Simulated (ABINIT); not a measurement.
# SnS (Pnma): G0W0 with and without spin-orbit coupling, part 2 of 2

Is the spin-orbit change of the gap of SnS (Pnma) the same in DFT and in GW?

ABINIT 10.8.3; PBE and many-body steps on it, plane waves. Known limits of the many-body steps: not at the basis limit; screening head approximate; no spin-orbit coupling in some runs; coarse k mesh.

So far. Step 4 (Scalar-relativistic): The gap on the mesh goes from 1.03 eV to 1.32 eV, a correction of +0.29 eV. Step 5 (Empty states on the mesh, 1×4×4 mesh, 212 bands): On this mesh the gap is 1.004 eV.

## (6) Screening, 1×4×4 mesh, 194 bands, screening to 81.6 eV

This step: RPA screening on PBE with spin-orbit coupling, plane waves, norm-conserving pseudopotentials.

run.abi reads:

```
acell 3*1.0 Angstrom
rprim 
  11.200000000000 0.000000000000 0.000000000000
  0.000000000000 3.987000000000 0.000000000000
  0.000000000000 0.000000000000 4.334000000000
ntypat 2
znucl 50 16
natom 8
typat 1 1 1 1 2 2 2 2
xred 
  0.119400000000 0.250000000000 0.119800000000
  0.380600000000 0.750000000000 0.619800000000
  0.619400000000 0.250000000000 0.380200000000
  0.880600000000 0.750000000000 0.880200000000
  0.850800000000 0.250000000000 0.479300000000
  0.649200000000 0.750000000000 0.979300000000
  0.350800000000 0.250000000000 0.020700000000
  0.149200000000 0.750000000000 0.520700000000
pp_dirpath "pseudos"
pseudos "Sn.upf, S.upf"
ecut 38
nspinor 2
ngkpt 1 4 4
nshiftk 1
shiftk 0 0 0
kptopt 1
chksymbreak 0
istwfk *1
occopt 1
irdwfk 1
optdriver 3
nband 194
ecuteps 3
inclvkb 0
awtr 1
symchi 1
indata_prefix "in"
outdata_prefix "out"
tmpdata_prefix "tmp"
gwmem 10
```

On the command line:

```console
OMP_NUM_THREADS=1 mpirun -n 4 abinit run.abi > log
```

Numbers of over 12 decimals in the logs are rounded to 6 here.

The program printed:

```text
.Version 10.8.3 of ABINIT. v10.8.2 released Aug 2026.

 Symmetries : space group Pn m a (# 62); Bravais oP (primitive ortho.)
[... echo of the input left out ...]
== DATASET  1 ==================================================================
-   mpi_nproc: 4, omp_nthreads: 1 (-1 if OMP is not activated)

--- !DatasetInfo
iteration_state: {dtset: 1, }
dimensions: {natom: 8, nkpt: 9, mband: 194, nsppol: 1, nspinor: 2, nspden: 1, mpw: 14643, }
cutoff_energies: {ecut:  38.0, pawecutdg:  -1.0, }
electrons: {nelect:   1.12000000E+02, charge:   0.00000000E+00, occopt:   1.00000000E+00, tsmear:   1.00000000E-02, }

 SCREENING: Calculation of the susceptibility and dielectric matrices

 Based on a program developped by R.W. Godby, V. Olevano, G. Onida, and L. Reining.
 Incorporated in ABINIT by V. Olevano, G.-M. Rignanese, and M. Torrent.
.Using double precision arithmetic ; gwpc =  8

[... cell and pseudopotentials left out ...]
--------------------------------------------------------------------------------

 ==== K-mesh for the wavefunctions ====
 Number of points in the irreducible wedge :     9
[... list of points left out ...]
 Together with  8 symmetry operations and time-reversal symmetry
 yields    16 points in the full Brillouin Zone.

 ==== Q-mesh for the screening function ====
 Number of points in the irreducible wedge :     9
[... list of points left out ...]
 Together with  8 symmetry operations and time-reversal symmetry
 yields    16 points in the full Brillouin Zone.

 setmesh: FFT mesh size selected  =    80x   30x   30
          total number of points  =        72000

 vcoul_init : cutoff-mode = AUXILIARY_FUNCTION
 q-points for optical limit:   1
     1)      0.000010    0.000020    0.000030

- screening: taking advantage of time-reversal symmetry
- Maximum band index for partially occupied states nbvw = 112
- Remaining bands to be divided among processors   nbcw = 82
- Number of bands treated by each node ~20

 Number of electrons calculated from density =  112.0000; Expected =  112.0000
 average of density, n =  0.085757
 r_s =    1.4067
 omega_plasma =   28.2481 [eV]

 calculating chi0 at frequencies [eV] :
  1    0.000000E+00    0.000000E+00
  2    0.000000E+00    2.824813E+01

--------------------------------------------------------------------------------
  q-point number  1        q = ( 0.000000, 0.000000, 0.000000) [r.l.u.]
--------------------------------------------------------------------------------
[... chi0 elements left out ...]
 For q-point:  0.000010 0.000020 0.000030
  dielectric constant =  14.5083
  dielectric constant without local fields =  16.6576

  Average fulfillment of the sum rule on Im[epsilon] for q-point    1 :     24.94  [%]
[... wings left out ...]
  q-point number  2        q = ( 0.000000, 0.250000, 0.000000) [r.l.u.]
--------------------------------------------------------------------------------
[... chi0 elements left out ...]
  Average fulfillment of the sum rule on Im[epsilon] for q-point    2 :     27.78  [%]

 [... 7 further q-points ...]
```

It took 16 min on 4 MPI ranks of Arm Neoverse V2, shared host; peak memory 2.6 GiB; 65 min of CPU time.

Numbers from this step:

```
ε∞ with local fields, on this mesh, along the program's q direction : 14.51
the same without local fields                                       : 16.66
plasma frequency                                                    : 28.25 eV
plane waves in the screening matrix                                 : 319
```

## (7) With spin-orbit coupling

This step: G0W0 on PBE with spin-orbit coupling, plane waves, norm-conserving pseudopotentials.

Changes to run.abi since step 6:

```diff
@@ -30,8 +30,19 @@
 irdwfk 1
-optdriver 3
+optdriver 4
 nband 194
+gwcalctyp 0
+ecutsigx 38
+symsigma 0
+nkptgw 3
+kptgw 
+  0.0000000000 0.0000000000 0.5000000000
+  0.0000000000 0.0000000000 0.0000000000
+  0.0000000000 0.2500000000 0.0000000000
+bdgw 
+  109 116
+  109 116
+  109 116
 ecuteps 3
-inclvkb 0
-awtr 1
-symchi 1
+irdscr 1
+ppmodel 1
 indata_prefix "in"
```

The program printed:

```text
.Version 10.8.3 of ABINIT. v10.8.2 released Aug 2026.

 Symmetries : space group Pn m a (# 62); Bravais oP (primitive ortho.)
[... echo of the input left out ...]
== DATASET  1 ==================================================================
-   mpi_nproc: 4, omp_nthreads: 1 (-1 if OMP is not activated)

--- !DatasetInfo
iteration_state: {dtset: 1, }
dimensions: {natom: 8, nkpt: 9, mband: 194, nsppol: 1, nspinor: 2, nspden: 1, mpw: 14643, }
cutoff_energies: {ecut:  38.0, pawecutdg:  -1.0, }
electrons: {nelect:   1.12000000E+02, charge:   0.00000000E+00, occopt:   1.00000000E+00, tsmear:   1.00000000E-02, }

 SIGMA: Calculation of the GW corrections

 Based on a program developped by R.W. Godby, V. Olevano, G. Onida, and L. Reining.
 Incorporated in ABINIT by V. Olevano, G.-M. Rignanese, and M. Torrent.
.Using double precision arithmetic ; gwpc =  8

[... cell and pseudopotentials left out ...]
--------------------------------------------------------------------------------

 ==== K-mesh for the wavefunctions ====
 Number of points in the irreducible wedge :     9
[... list of points left out ...]
 Together with  8 symmetry operations and time-reversal symmetry
 yields    16 points in the full Brillouin Zone.

 ==== Q-mesh for screening function ====
 Number of points in the irreducible wedge :     9
[... list of points left out ...]
 Together with  8 symmetry operations and time-reversal symmetry
 yields    16 points in the full Brillouin Zone.

 vcoul_init : cutoff-mode = AUXILIARY_FUNCTION
 q-points for optical limit:   1
     1)      0.000010    0.000020    0.000030
 setmesh: FFT mesh size selected  =   128x   50x   54
          total number of points  =       345600

 Number of electrons calculated from density =  112.0000; Expected =  112.0000
[...]
number of plane-waves for wavefunctions         14641
 number of bands                                   194
 number of q-points in IBZ                           9
 number of frequencies                               2
 number of real frequencies                          1
 number of imag frequencies                          1

 matrix elements of self-energy operator (all in [eV])

 Perturbative Calculation

--- !SelfEnergy_ee
iteration_state: {dtset: 1, }
kpoint     : [   0.000,    0.000,    0.500, ]
spin       : 1
KS_gap     :    1.548
QP_gap     :    1.860
Delta_QP_KS:    0.312
data: !SigmaeeData |
     Band     E0 <VxcDFT>   SigX SigC(E0)      Z dSigC/dE  Sig(E)    E-E0       E
      109   6.428 -13.140 -13.809   1.603   0.792  -0.263 -12.400   0.740   7.168
      110   6.428 -13.140 -13.809   1.602   0.792  -0.263 -12.401   0.739   7.167
      111   6.428 -13.140 -13.809   1.603   0.792  -0.263 -12.400   0.739   7.167
[...]
--- !SelfEnergy_ee
iteration_state: {dtset: 1, }
kpoint     : [   0.000,    0.000,    0.000, ]
spin       : 1
KS_gap     :    1.450
QP_gap     :    1.948
Delta_QP_KS:    0.498
data: !SigmaeeData |
     Band     E0 <VxcDFT>   SigX SigC(E0)      Z dSigC/dE  Sig(E)    E-E0       E
[...]
--- !SelfEnergy_ee
iteration_state: {dtset: 1, }
kpoint     : [   0.000,    0.250,    0.000, ]
spin       : 1
KS_gap     :    1.355
QP_gap     :    1.635
Delta_QP_KS:    0.280
data: !SigmaeeData |
     Band     E0 <VxcDFT>   SigX SigC(E0)      Z dSigC/dE  Sig(E)    E-E0       E
[...]
115   7.976 -10.900  -6.874  -2.714   0.805  -0.242  -9.844   1.057   9.033
      116   7.976 -10.900  -6.874  -2.713   0.805  -0.242  -9.843   1.057   9.033

== END DATASET(S) ==============================================================
================================================================================

 -outvars: echo values of variables after computation  --------
           etotal      0.0000000000E+00
            nband         194
             nkpt           9
          spgroup          62
 [... the other variables as echoed above ...]

 Calculation completed.
```

The job ended after 5.4 min (4 MPI ranks; peak memory 2 GiB).

This step gave:

| Quantity | Value |
| --- | --- |
| G0W0 gap on the points computed | 1.294 eV |
| starting gap on the mesh | 1.004 eV |
| k of the valence top | 0, 0, 0.5 |
| k of the conduction bottom | 0, 0, 0 |
| Z at the valence top | 0.792 |
| Z at the conduction bottom | 0.805 |
| least direct G0W0 gap on the computed points | 1.634 eV |

Against G0W0 in ABINIT (1×4×4 mesh, 97 bands, screening to 81.6 eV, Godby-Needs plasmon pole), the gap moves by −0.027 eV.

## (8) The runs together

Times are wall times on 4 MPI ranks of Arm Neoverse V2, shared host, good to a factor of about two. A run's time includes the screening step that it read.

| run | mesh | bands | screening cutoff (eV) | DFT gap (eV) | gap on the mesh (eV) | direct (eV) | ε∞ used | time |
| --- | --- | --- | --- | --- | --- | --- | --- | --- |
| scalar-relativistic | 1×4×4 | 97 | 81.6 | 1.028 | 1.321 | 1.671 | 14.27 | 91 s |
| with spin-orbit coupling | 1×4×4 | 194 | 81.6 | 1.004 | 1.294 | 1.634 | 14.51 | 22 min |

## (9) Summary of results

```
scalar-relativistic      : 1.321 eV
with spin-orbit coupling : 1.294 eV
known limits             : not at the basis limit; screening head approximate; no spin-orbit coupling in some runs; coarse k mesh
```

With spin-orbit coupling: −0.027 eV against scalar-relativistic, −0.024 eV of it in the start. Against experiment, by with spin-orbit coupling: the gap of 1.29 eV lies +0.13 eV from the measured 1.16 eV (indirect, 20 K, 2024); the direct gap of 1.63 eV lies +0.24 eV from the measured 1.39 eV (direct, 27 K, 2020); the direct gap of 1.63 eV lies +0.15 eV from the measured 1.48 eV (direct, 300 K, 2018); the gap of 1.29 eV lies +0.22 eV from the measured 1.07 eV (kind not stated, quoted 2023); the gap of 1.29 eV lies +0.20 eV from the measured 1.09 eV (indirect, 300 K, 2024). An exciton line or allowed optical edge lies below the quasiparticle gap by the binding energy; a forbidden edge can push the onset above it. These are gaps on the mesh, at modest bands and cutoff. The calculation has static nuclei and no excitons; a measured gap holds zero-point and thermal motion, which mostly lowers it. Bands and cutoff are finite, so the gap is not at the basis limit. The miss can reach some tenths of an eV and take either sign; the mesh is an error of its own. In the G0W0 runs levels were corrected at 3 k points alone, so a gap called «on the mesh» is the least over those, and an edge elsewhere would be missed. The 1×4×4 mesh is coarse for this cell, which bears on the long-range parts of exchange and screening. The long-wavelength limit of the screening leaves out the non-local commutator, which shifts ε∞.

[Paths, hosts, dates, memory and timing lines, banners, echoed tables and standing remarks are left out of the program output.]

[Logs are printed without paths, hosts, clocks, repeated set-up lines and the standing remarks that a program may print on its own settings, such as how far it seeks lower states.]

[Runs of the session that timed out or met a known fault of the program may be left out.]

[Hosts, paths, dates, database ids (printed as entryN), source tags and the programs' standing remarks are cut or masked in the printed files.]

[G0W0 gaps are taken among the corrected bands and points alone; a level outside them can change the order at an edge.]

[Where the unnamed code stands beside ABINIT at settings called matched, ABINIT's density can come from a denser mesh and the files from another edition; pairs whose starting gaps differed by over 0.03 eV were left out, so agreement reads better than it is.]
